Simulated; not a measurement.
# SiC (P6_3mc): Mo_Si, q = −1

Wanted: the geometry of Mo_Si at charge −1 in SiC (P6_3mc), and the states that it brings. We take a cell of 108 host atoms with 1 Si taken out and 1 Mo put in.

Main program and level: unnamed code; plane-wave PAW DFT, r2SCAN; relaxation and single points of a defect supercell at fixed charge in a uniform background.

## (1) The starting structure

The cell holds 108 atoms: 53 Si, 54 C and 1 Mo. Cell: a = 9.236 Å, b = 9.236 Å, c = 15.108 Å, α = 90.0°, β = 90.0°, γ = 120.0°. It derives from SiC (space group P6_3mc). Nearest the centre at fractional (0.667, 0.667, 0.500): Mo101 at 0.00 Å, C71 at 1.89 Å, C107 at 1.89 Å, C59 at 1.89 Å, C104 at 1.89 Å, Si77 at 3.08 Å, Si53 at 3.08 Å, Si5 at 3.08 Å. The cell carries charge −1.

Known beforehand: the electronic dielectric constant, (7.09, 7.09, 7.35), and the static one, (10.43, 10.43, 10.95), computed on the host (DFPT, PBEsol, on the r2SCAN cell), and a cell off the functional's own equilibrium shifts the ionic part.

The cell's shortest repeat is 9.2 Å.

Spin is on, and the cell's moment is fixed at 1 μB.

## (2) Geometry, r2SCAN

Each atom starts 0.05 Å or so off its site in a random direction: a symmetric start keeps its symmetry, and would miss off-centre moves and Jahn–Teller distortions. Forces are taken at one point at (¼, ¼, ¼). The cell holds 1 electron more than the neutral one, with a uniform background that keeps it neutral on the whole. The electron count is odd, so at least one spin is unpaired; this run locks the moment at 1 μB.

File qm1_M1.relax/input.yaml:

```yaml
crystal:
  lattice:
    - [9.23599493, 0.0, 0.0]
    - [-4.61799746, 7.99860624, 0.0]
    - [0.0, 0.0, 15.1078644]
  atoms:
    - { symbol: Si, position: [0.11111111, 0.22222222, 0.8329854] }
    - { symbol: Si, position: [0.22222222, 0.11111111, 0.3329854] }
[... 2 atom lines left out ...]
    - { symbol: Si, position: [0.0, 0.0, 0.49972248] }
[... 2 atom lines left out ...]
    - { symbol: C, position: [0.0, 0.0, 0.37436694] }
[... 2 atom lines left out ...]
    - { symbol: C, position: [0.22222222, 0.11111111, 0.54152848] }
[... 2 atom lines left out ...]
    - { symbol: Si, position: [0.22222222, 0.44444444, 0.3329854] }
    - { symbol: Si, position: [0.22222222, 0.44444444, 0.66650102] }
[... 7 atom lines left out ...]
    - { symbol: C, position: [0.22222222, 0.44444444, 0.54152848] }
[... 5 atom lines left out ...]
    - { symbol: Si, position: [0.0, 0.66666667, 0.49972248] }
[... 2 atom lines left out ...]
    - { symbol: C, position: [0.0, 0.66666667, 0.37436694] }
    - { symbol: C, position: [0.11111111, 0.88888889, 0.70799668] }
[... 1 atom line left out ...]
    - { symbol: C, position: [0.22222222, 0.77777778, 0.54152848] }
[... 5 atom lines left out ...]
    - { symbol: Si, position: [0.33333333, 0.0, 0.49972248] }
[... 3 atom lines left out ...]
    - { symbol: C, position: [0.44444444, 0.22222222, 0.70799668] }
[... 1 atom line left out ...]
    - { symbol: C, position: [0.55555556, 0.11111111, 0.54152848] }
[... 2 atom lines left out ...]
    - { symbol: Si, position: [0.55555556, 0.44444444, 0.3329854] }
    - { symbol: Si, position: [0.55555556, 0.44444444, 0.66650102] }
[... 1 atom line left out ...]
    - { symbol: Si, position: [0.33333333, 0.33333333, 0.49972248] }
[... 2 atom lines left out ...]
    - { symbol: C, position: [0.33333333, 0.33333333, 0.37436694] }
    - { symbol: C, position: [0.44444444, 0.55555556, 0.70799668] }
    - { symbol: C, position: [0.55555556, 0.44444444, 0.20799668] }
    - { symbol: C, position: [0.55555556, 0.44444444, 0.54152848] }
[... 2 atom lines left out ...]
    - { symbol: Si, position: [0.55555556, 0.77777778, 0.3329854] }
    - { symbol: Si, position: [0.55555556, 0.77777778, 0.66650102] }
[... 1 atom line left out ...]
    - { symbol: Si, position: [0.33333333, 0.66666667, 0.49972248] }
[... 2 atom lines left out ...]
    - { symbol: C, position: [0.33333333, 0.66666667, 0.37436694] }
    - { symbol: C, position: [0.44444444, 0.88888889, 0.70799668] }
    - { symbol: C, position: [0.55555556, 0.77777778, 0.20799668] }
    - { symbol: C, position: [0.55555556, 0.77777778, 0.54152848] }
[... 2 atom lines left out ...]
    - { symbol: Si, position: [0.88888889, 0.11111111, 0.3329854] }
    - { symbol: Si, position: [0.88888889, 0.11111111, 0.66650102] }
[... 1 atom line left out ...]
    - { symbol: Si, position: [0.66666667, 0.0, 0.49972248] }
[... 2 atom lines left out ...]
    - { symbol: C, position: [0.66666667, 0.0, 0.37436694] }
[... 2 atom lines left out ...]
    - { symbol: C, position: [0.88888889, 0.11111111, 0.54152848] }
[... 2 atom lines left out ...]
    - { symbol: Si, position: [0.88888889, 0.44444444, 0.3329854] }
    - { symbol: Si, position: [0.88888889, 0.44444444, 0.66650102] }
[... 1 atom line left out ...]
    - { symbol: Si, position: [0.66666667, 0.33333333, 0.49972248] }
[... 2 atom lines left out ...]
    - { symbol: C, position: [0.66666667, 0.33333333, 0.37436694] }
    - { symbol: C, position: [0.77777778, 0.55555556, 0.70799668] }
[... 1 atom line left out ...]
    - { symbol: C, position: [0.88888889, 0.44444444, 0.54152848] }
[... 2 atom lines left out ...]
    - { symbol: Si, position: [0.88888889, 0.77777778, 0.3329854] }
    - { symbol: Si, position: [0.88888889, 0.77777778, 0.66650102] }
[... 1 atom line left out ...]
    - { symbol: Mo, position: [0.66666667, 0.66666667, 0.49972248] }
[... 2 atom lines left out ...]
    - { symbol: C, position: [0.66666667, 0.66666667, 0.37436694] }
    - { symbol: C, position: [0.77777778, 0.88888889, 0.70799668] }
    - { symbol: C, position: [0.88888889, 0.77777778, 0.20799668] }
    - { symbol: C, position: [0.88888889, 0.77777778, 0.54152848] }
    - { symbol: C, position: [0.77777778, 0.88888889, 0.04152848] }
  host:
    repeats: [3, 3, 1]
    atoms:
      - { symbol: Si, position: [0.33333333, 0.66666667, 0.8329854] }
      - { symbol: Si, position: [0.66666667, 0.33333333, 0.3329854] }
      # ... 10 more atoms of the perfect host
total_charge: -1
basis:
  ecutwfc: 500
  xc_grid: 2
hamiltonian:
  xc: r2scan
  pseudopotentials: { kind: paw, paw: { folder: soft_1 } }
kpoints:
  mp_grid: { grid: [1, 1, 1], shift: [0.25, 0.25, 0.25] }
magnetization:
  spin_polarized: true
  initial_magnetization: 1
  spin_locking: { lock_magnetization: hard }
scf:
  occupations: { method: fixed }
  max_iter: 60
output:
  forces: true
  charged_corrections:
    epsilon: [7.09, 7.09, 7.35]
    static_epsilon: [10.43, 10.43, 10.95]
    defect_position: [0.666667, 0.666667, 0.499722]
relax:
  f_tol: 0.02
  max_steps: 80
  random_displacement: { amplitude: 0.05, seed: 4775 }
checkpoint:
  write: "../qm1_M1.relax.run"
  compress: false
  write_wavefunctions: true
  write_every: 100000
```

Started as:

```bash
> dft run input.yaml --threads 4 --pin off --max-ram 15073MiB --backend cpu --events-out ev --progress --plain --runs-dir out
```

Numbers of over 12 decimals in the logs are rounded to 6 here.

Output:

```text
[... repeated set-up lines and file paths are left out, and long positions are rounded to six places ...]
Warning: This run holds its total moment fixed (magnetization.spin_locking.lock_magnetization: hard) and mixes its density by anderson or broyden (scf.mixing.algorithm, typed or taken by auto). [...]
Engine: dft, aarch64-unknown-linux-gnu
Pseudopotentials: kind: paw
Pseudopotential: Si, paw, valence charge 4, recommended cutoff 500 eV (meta_gga), soft_1/Si.paw
Pseudopotential: C, paw, valence charge 4, recommended cutoff 500 eV (meta_gga), soft_1/C.paw
Pseudopotential: Mo, paw, valence charge 14, recommended cutoff 500 eV (meta_gga), soft_1/Mo.paw
Functional definition: r2SCAN
  parameter k0 = 0.174
  parameter k1 = 0.065
  parameter a1 = 4.9479
  exchange = r2scan_x(k0 = k0, k1 = k1, a1 = a1)
  correlation = r2scan_c
Crystal: 108 atoms, lattice volume = 1116.095 Å³
Basis set: ecut = 500 eV, 28399 PW (Γ), exchange–correlation on 144×144×240 points (8 copies of the dense FFT grid, shifted against one another)
Bands: 330, of which v1, the nominal top of the filled ones, is band 222 counted from 1 (221 counted from 0)
Symmetry: 1 space group operations
k-points: 1
Non-local potential: Si, projectors of the file, l = 0: 2, l = 1: 2, l = 2: 1
Non-local potential: C, projectors of the file, l = 0: 2, l = 1: 2, l = 2: 1
Non-local potential: Mo, projectors of the file, l = 0: 3, l = 1: 2, l = 2: 2, l = 3: 1
PAW form: soft (Blöchl's): semilocal exchange-correlation on the pseudo side does not see the compensation charge
PAW frozen core: Si, regenerated for the run's functional (the file was generated under x = pbe(κ = 0.804, μ = 0.219515), c = pbe(β = 0.066725))
PAW frozen core: C, regenerated for the run's functional (the file was generated under x = pbe(κ = 0.804, μ = 0.219515), c = pbe(β = 0.066725))
PAW frozen core: Mo, regenerated for the run's functional (the file was generated under x = pbe(κ = 0.804, μ = 0.219515), c = pbe(β = 0.066725))
PAW one-centre angular grid: Si, 302 points (default); XC on 160 Gauss nodes
PAW one-centre angular grid: C, 302 points (default); XC on 219 of its mesh's 2255 points in the sphere
PAW one-centre angular grid: Mo, 590 points (default); XC on 160 Gauss nodes
Initial density: superposition of atomic densities (chi_scale 0.1, normalization cell)
Starting moments: Σ|m| = 1 μB on 108 of 108 sites
Initial wavefunctions: pseudopotential atomic-orbital guess
Functional: x = r2scan, c = r2scan; τ floored in thin density (d = 2e-4 eV/Å³)
SCF iter   1: F=—  HF=-52517.635698 eV  |F-HF|=—  |Δ(HF+E_count)|=         —  Δρ=7.35e-2 (↑7.29e-2 ↓7.35e-2)  dr2=3.05e2  dr2_τ=7.74e0  dr2_m=8.21e-3  M=1.000 μB ∫|m|=1.001 μB  β_m=1.20  ethr=3.10e-3  ⟨swp⟩=5.0  Hψ=2248  notcnv=0  defer=210
preconditioner: auto → Resta (q_TF=auto, 2.339 Å⁻¹)  ε∞=3.9  [insulator: Δε(μ)=0.111 eV  Ē_g=13.654 eV  n_scr=244 (ndim 8)  ℏωp=23.2 eV  f_vac=0.000  ε∞_Penn≈3.9]
spin=Collinear: Resta preconditioning applied to the charge; magnetization (m = ρ↑ − ρ↓) channel mixes plain (no charge-response kernel on spin).
SCF iter   2: F=—  HF=-52460.458290 eV  |F-HF|=—  |Δ(HF+E_count)|=    5.72e1  Δρ=4.26e-2 (↑4.26e-2 ↓4.21e-2)  dr2=9.98e1  dr2_τ=7.80e-1  dr2_m=1.83e-1  M=1.000 μB ∫|m|=1.262 μB  β_m=1.20  ethr=3.10e-3  ⟨swp⟩=3.5  Hψ=1146  notcnv=0  defer=211  κ⁻¹=1.0e0(r=1)
SCF iter   3: F=—  HF=-52443.810996 eV  |F-HF|=—  |Δ(HF+E_count)|=    1.66e1  Δρ=2.22e-2 (↑2.19e-2 ↓2.22e-2)  dr2=2.17e1  dr2_τ=2.76e-1  dr2_m=9.50e-2  M=1.000 μB ∫|m|=2.158 μB  β_m=1.20  ethr=3.10e-3  ⟨swp⟩=3.0  Hψ=1136  notcnv=0  defer=210  κ⁻¹=3.6e-1(r=2)
SCF iter   4: F=—  HF=-52443.275314 eV  |F-HF|=—  |Δ(HF+E_count)|=   5.36e-1  Δρ=1.17e-2 (↑1.16e-2 ↓1.17e-2)  dr2=3.61e0  dr2_τ=2.29e-2  dr2_m=8.43e-3  M=1.000 μB ∫|m|=2.734 μB  β_m=1.20  ethr=3.10e-3  ⟨swp⟩=2.0  Hψ=1073  notcnv=0  defer=209  κ⁻¹=1.1e-2(r=3)
SCF iter   5: F=—  HF=-52443.843280 eV  |F-HF|=—  |Δ(HF+E_count)|=   5.68e-1  Δρ=6.51e-3 (↑6.51e-3 ↓6.43e-3)  dr2=1.06e0  dr2_τ=6.28e-3  dr2_m=2.13e-3  M=1.000 μB ∫|m|=2.729 μB  β_m=1.20  ethr=8.15e-4  ⟨swp⟩=2.0  Hψ=1010  notcnv=0  defer=213  κ⁻¹=3.4e-3(r=4)
SCF iter   6: F=—  HF=-52444.036339 eV  |F-HF|=—  |Δ(HF+E_count)|=   1.93e-1  Δρ=1.02e-3 (↑1.02e-3 ↓1.02e-3)  dr2=5.81e-2  dr2_τ=4.82e-4  dr2_m=9.42e-4  M=1.000 μB ∫|m|=2.718 μB  β_m=1.20  ethr=2.40e-4  ⟨swp⟩=3.0  Hψ=901  notcnv=0  defer=213  κ⁻¹=1.8e-4(r=5)
SCF iter   7: F=—  HF=-52444.039964 eV  |F-HF|=—  |Δ(HF+E_count)|=   3.63e-3  Δρ=5.89e-4 (↑5.70e-4 ↓5.89e-4)  dr2=1.09e-2  dr2_τ=7.99e-5  dr2_m=3.90e-5  M=1.000 μB ∫|m|=2.724 μB  β_m=1.20  ethr=1.31e-5  ⟨swp⟩=3.0  Hψ=1016  notcnv=0  defer=213  κ⁻¹=4.4e-5(r=6)
SCF iter   8: F=—  HF=-52444.042085 eV  |F-HF|=—  |Δ(HF+E_count)|=   2.12e-3  Δρ=3.35e-4 (↑3.35e-4 ↓3.20e-4)  dr2=2.76e-3  dr2_τ=2.28e-5  dr2_m=1.68e-5  M=1.000 μB ∫|m|=2.723 μB  β_m=1.20  ethr=2.46e-6  ⟨swp⟩=3.0  Hψ=1031  notcnv=0  defer=213  κ⁻¹=5.9e-6(r=7)
SCF iter   9: F=—  HF=-52444.042470 eV  |F-HF|=—  |Δ(HF+E_count)|=   3.85e-4  Δρ=1.56e-4 (↑1.50e-4 ↓1.56e-4)  dr2=5.74e-4  dr2_τ=5.01e-6  dr2_m=7.89e-6  M=1.000 μB ∫|m|=2.721 μB  β_m=1.20  ethr=6.23e-7  ⟨swp⟩=2.0  Hψ=896  notcnv=0  defer=213  κ⁻¹=2.4e-6(r=8)
SCF iter  10: F=—  HF=-52444.042815 eV  |F-HF|=—  |Δ(HF+E_count)|=   3.45e-4  Δρ=3.44e-5 (↑3.33e-5 ↓3.44e-5)  dr2=3.97e-5  dr2_τ=3.16e-7  dr2_m=1.04e-6  M=1.000 μB ∫|m|=2.721 μB  β_m=1.20  ethr=1.30e-7  ⟨swp⟩=2.0  Hψ=896  notcnv=0  defer=213  κ⁻¹=8.5e-7(r=8)
SCF iter  11: F=—  HF=-52444.042824 eV  |F-HF|=—  |Δ(HF+E_count)|=   8.66e-6  Δρ=1.73e-5 (↑1.73e-5 ↓1.72e-5)  dr2=8.85e-6  dr2_τ=7.57e-8  dr2_m=5.81e-8  M=1.000 μB ∫|m|=2.720 μB  β_m=1.20  ethr=2.26e-9  ⟨swp⟩=4.0  Hψ=1805  notcnv=0  κ⁻¹=4.6e-7(r=8)
SCF iter  12: F=-52444.042821 eV  HF=-52444.042821 eV  |F-HF|=3.18e-7  |Δ(HF+E_count)|=   2.73e-6  Δρ=8.92e-6 (↑8.55e-6 ↓8.92e-6)  dr2=2.00e-6  dr2_τ=1.92e-8  dr2_m=1.76e-8  M=1.000 μB ∫|m|=2.720 μB  ethr=2.00e-9  ⟨swp⟩=3.5  Hψ=1555  notcnv=0
SCF 1 converged in 12 iterations: F = -52444.042821 eV  dr2 = 2.00e-6
  greatest PAW one-centre occupation: 1.000 electrons in one spin orbital (limit 2), on the Mo atom at site 100 (counted from 0), in its partial waves of l = 0
relax step   1: F+E_penalty+E_count = -52444.04282076 eV  Δ(F+E_penalty+E_count) = +0.000e0 eV  max|allowed force component| = 4.329e0 eV/Å  Δτ_max = 0.0000 Å  (12 SCF iters, dr2 threshold 1.00e-5 eV, accepted)
[... the SCF cycles and remarks between the steps are left out from here to the last step ...]
[...]
SCF iter   1: F=—  HF=-52448.340979 eV  |F-HF|=—  |Δ(HF+E_count)|=         —  Δρ=4.66e-5 (↑4.51e-5 ↓4.66e-5)  dr2=3.82e-5  dr2_τ=6.39e-5  dr2_m=1.25e-5  M=1.000 μB ∫|m|=2.702 μB  β_m=1.20  ethr=1.01e-7  ⟨swp⟩=5.0  Hψ=1260  notcnv=0  defer=213
SCF iter   2: F=—  HF=-52448.340658 eV  |F-HF|=—  |Δ(HF+E_count)|=   3.22e-4  Δρ=2.39e-5 (↑2.37e-5 ↓2.39e-5)  dr2=2.06e-5  dr2_τ=2.04e-7  dr2_m=2.33e-7  M=1.000 μB ∫|m|=2.702 μB  β_m=1.20  ethr=8.62e-9  ⟨swp⟩=3.0  Hψ=1339  notcnv=0  defer=206  κ⁻¹=1.0e0(r=1)
SCF iter   3: F=—  HF=-52448.340658 eV  |F-HF|=—  |Δ(HF+E_count)|=   1.46e-7  Δρ=1.66e-5 (↑1.62e-5 ↓1.66e-5)  dr2=1.00e-5  dr2_τ=9.07e-8  dr2_m=1.08e-8  M=1.000 μB ∫|m|=2.702 μB  β_m=1.20  ethr=4.65e-9  ⟨swp⟩=2.0  Hψ=897  notcnv=0  defer=206  κ⁻¹=3.3e-2(r=2)
SCF iter   4: F=—  HF=-52448.340658 eV  |F-HF|=—  |Δ(HF+E_count)|=   8.56e-8  Δρ=5.66e-6 (↑5.66e-6 ↓5.24e-6)  dr2=1.11e-6  dr2_τ=1.37e-8  dr2_m=2.94e-8  M=1.000 μB ∫|m|=2.702 μB  β_m=1.20  ethr=2.26e-9  ⟨swp⟩=2.0  Hψ=897  notcnv=0  defer=206  κ⁻¹=5.0e-3(r=3)
SCF iter   5: F=—  HF=-52448.340658 eV  |F-HF|=—  |Δ(HF+E_count)|=   4.22e-7  Δρ=2.44e-6 (↑2.44e-6 ↓2.34e-6)  dr2=1.70e-7  dr2_τ=1.86e-9  dr2_m=1.97e-9  M=1.000 μB ∫|m|=2.702 μB  β_m=1.20  ethr=2.49e-10  ⟨swp⟩=2.5  Hψ=898  notcnv=0  defer=206  κ⁻¹=1.2e-3(r=4)
SCF iter   6: F=-52448.340659 eV  HF=-52448.340659 eV  |F-HF|=1.42e-8  |Δ(HF+E_count)|=   3.88e-8  Δρ=1.35e-6 (↑1.32e-6 ↓1.35e-6)  dr2=5.18e-8  dr2_τ=5.24e-10  dr2_m=2.72e-10  M=1.000 μB ∫|m|=2.702 μB  ethr=2.26e-11  ⟨swp⟩=4.0  Hψ=1569  notcnv=0
SCF 6 converged in 6 iterations: F = -52448.340659 eV  dr2 = 5.18e-8
relax step   6: F+E_penalty+E_count = -52448.34065852 eV  Δ(F+E_penalty+E_count) = -5.494e-5 eV  max|allowed force component| = 1.008e-2 eV/Å  Δτ_max = 0.0017 Å  (6 SCF iters, accepted)
NSCF: frozen V_eff on 1 k-points
the band table was solved once a step of the walk had ended and its energy, with any forces and stress, was formed, with the checks that follow a solve (3548 applications of the Hamiltonian). They found nothing against the state; [...]
iter 1 solved again at ethr=1.17e-11 eV; its pass at ethr=3.10e-3 eV (dr2=5.18e-8 eV) is discarded
SCF iter   1: F=—  HF=-52448.340659 eV  |F-HF|=—  |Δ(HF+E_count)|=         —  Δρ=1.35e-6 (↑1.33e-6 ↓1.35e-6)  dr2=5.18e-8  dr2_τ=5.23e-10  dr2_m=2.72e-10  M=1.000 μB ∫|m|=2.702 μB  β_m=1.20  ethr=1.17e-11  ⟨swp⟩=1.0  Hψ=1834  notcnv=0
SCF iter   2: F=-52448.340659 eV  HF=-52448.340659 eV  |F-HF|=1.27e-8  |Δ(HF+E_count)|=   9.87e-9  Δρ=9.88e-7 (↑9.73e-7 ↓9.88e-7)  dr2=2.84e-8  dr2_τ=2.51e-10  dr2_m=7.00e-11  M=1.000 μB ∫|m|=2.702 μB  ethr=1.17e-11  ⟨swp⟩=3.0  Hψ=1554  notcnv=0
SCF 7 converged in 2 iterations: F = -52448.340659 eV  dr2 = 2.84e-8
NSCF: frozen V_eff on 1 k-points
the band table was solved once a step of the walk had ended and its energy, with any forces and stress, was formed, with the checks that follow a solve (2131 applications of the Hamiltonian). They found nothing against the state; [...]
SCF converged after 2 iterations
Stability not checked: this state was not tested for a lower state beside it, because the mixer in use, unlike msr1, does not test its closes by its own steps (another_mixer; see scf.mixing.algorithm and scf.lower_state_search)
Magnetization: 1.0000 μB (222.0000 up, 221.0000 down)
Absolute magnetization: 2.7176 μB (∫|ρ↑−ρ↓|, with the PAW one-centre terms)
Spin contamination: 0.9982 ħ² per cell (⟨S²⟩ above its minimum at these occupations)
Per-site moments (μB) at R_I (Å): [(-0.0008274, 0.776578), (-0.000796098, 0.775472), (-0.00168919, 0.775986), [... 105 left out ...]
Free energy (F): -52448.340659 eV
Harris-Foulkes:  -52448.340659 eV  (|F-HF|=1.27e-8)
Internal energy: -52448.340659 eV  (E = F + TS)
E sigma→0 (E₀):  -52448.340659 eV
Fermi energy:    12.042964 (↑ 10.886098, ↓ 12.042964) eV
--- Per-component energies (eV) ---
  E_band       = 1220.631568
  E_kinetic    = 7620.792111
  E_local      = -6847.596348  (includes V_loc(G=0)·N_el)
  E_nonlocal   = 2515.192343
  E_hartree    = 2432.640102
  E_xc         = -5609.729766
  E_vxc        = -6575.873117  (∫ρ·V_xc dr)
  E_paw        = -36187.544144  (= ΣΔE_a)
  E_vpaw       = -668.428374  (= ΣTr[D̂ρ^β])
  E_aug_tail   = 0.000808  (compensation charges beyond the density's cutoff)
  E_vtau       = 311.263858  (kinetic-family band-sum trace: ∫τ·v_τ [+ j·A + Jᵃ·Aᵃ] dr)
  E_ewald      = -16366.485820
  E_core_change = -5.609945  (= ΣΔE_core)
  E_smearing   = -0.000000  (= −TS)
  E_closure    = 0.000000  (closes the sum)
  E_deformation_potential = -18.259081  (in the stress; not in F)
  Σ components = -52448.340659   (vs F -52448.340659, Δ=0.00e0)
--- Forces (eV/Å), atoms counted from 1 ---
  atom   1  Si    -0.00084759    -0.00007820     0.00037620
  atom   2  Si    -0.00001882     0.00033752    -0.00028537
  [... 2 atoms left out ...]
  atom   5  Si     0.00205460     0.00136785    -0.00281136
  [... 47 atoms left out ...]
  atom  53  Si    -0.00117144    -0.00361067    -0.00294517
  [... 5 atoms left out ...]
  atom  59  C      0.00064409     0.00260426    -0.00300728
  [... 5 atoms left out ...]
  atom  65  Si    -0.00314709    -0.00006227    -0.00311301
  [... 5 atoms left out ...]
  atom  71  C      0.00222522    -0.00105614    -0.00217479
  [... 5 atoms left out ...]
  atom  77  Si    -0.00234120     0.00187327    -0.00315126
  [... 11 atoms left out ...]
  atom  89  Si     0.00166249    -0.00198034    -0.00237696
  [... 11 atoms left out ...]
  atom 101  Mo    -0.00448457     0.00194851     0.00943277
  [... 2 atoms left out ...]
  atom 104  C      0.00211500    -0.00005785    -0.00446590
  [... 2 atoms left out ...]
  atom 107  C      0.00055355    -0.00232209    -0.00301461
  [... 1 atom left out ...]
  max |Σ_I F_I| component: 7.74e-2 eV/Å
--- Charged-cell corrections in eV (Makov–Payne, q = -1.000 e, ε = [10.430, 10.430, 10.950]) ---
  F (periodic)     = -52448.340659  (uncorrected; the corrections below are reported, never added to it)
  E_corr1          = +0.166523  (monopole, q²α_M/2ε̄L, of the cell on which ε is isotropic)
  F Makov-Payne    = -52448.174136  (F + E_corr1; no measured alignment; for a localised charge, not one spread in a band: unchecked)
  no potential alignment in this run, which stands beside a crystal: run the host's input off dft write-host-input, and read the two finished runs by dft place-levels (neither reads a slab, a wire or a sheet, whose cell leaves a vacuum)
--- Band table (eV) ---
  k-point 0 ↑: bands = ["-52.0952", "-25.7877", "-25.6883", "-25.6137", [... 322 left out ...] "18.2537", "18.2917", "18.3157", "18.3463"]
  k-point 0 ↓: bands = ["-50.9691", "-24.4449", "-24.4349", "-24.3682", [... 322 left out ...] "18.2500", "18.2931", "18.3131", "18.3429"]
--- Relaxed structure (6 steps of the walk, 6 accepted, 0 SCFs on fresh bases) ---
  F+E_penalty+E_count = -52448.34065852 eV   max|allowed force component| = 1.008e-2 eV/Å
  atoms:
    - { symbol: Si, position: [0.111600, 0.222001, 0.832906] }
    - { symbol: Si, position: [0.221945, 0.112562, 0.333056] }
    [... 2 atoms left out ...]
    - { symbol: Si, position: [0.002601, 0.002517, 0.500618] }
    [... 47 atoms left out ...]
    - { symbol: Si, position: [0.331683, 0.331304, 0.500483] }
    [... 5 atoms left out ...]
    - { symbol: C, position: [0.547171, 0.429219, 0.545081] }
    [... 5 atoms left out ...]
    - { symbol: Si, position: [0.330801, 0.668837, 0.500355] }
    [... 5 atoms left out ...]
    - { symbol: C, position: [0.546705, 0.788244, 0.546139] }
    [... 5 atoms left out ...]
    - { symbol: Si, position: [0.665675, 0.003659, 0.500414] }
    [... 11 atoms left out ...]
    - { symbol: Si, position: [0.665433, 0.333356, 0.499832] }
    [... 11 atoms left out ...]
    - { symbol: Mo, position: [0.664062, 0.668853, 0.499720] }
    [... 2 atoms left out ...]
    - { symbol: C, position: [0.666368, 0.668121, 0.363737] }
    [... 2 atoms left out ...]
    - { symbol: C, position: [0.903922, 0.786780, 0.545162] }
    [... 1 atom left out ...]
```

The job ended after 8 min (4 threads of Arm Neoverse V1, shared host; peak memory 5.4 GiB; 32 min of CPU time).

(Part 1 of 2 ends here.)

[Logs are printed without paths, hosts, clocks, repeated set-up lines and the standing remarks that a program may print on its own settings, such as how far it seeks lower states.]

[Hosts, paths, dates, database ids (printed as entryN), source tags and the programs' standing remarks are cut or masked in the printed files.]

[A defect's name tells the site on which it was built; relaxed atoms can leave that site.]

[For some hosts the program warned that the k-mesh of the response run may be too coarse for force constants and the static dielectric constant; such warnings are not shown here.]
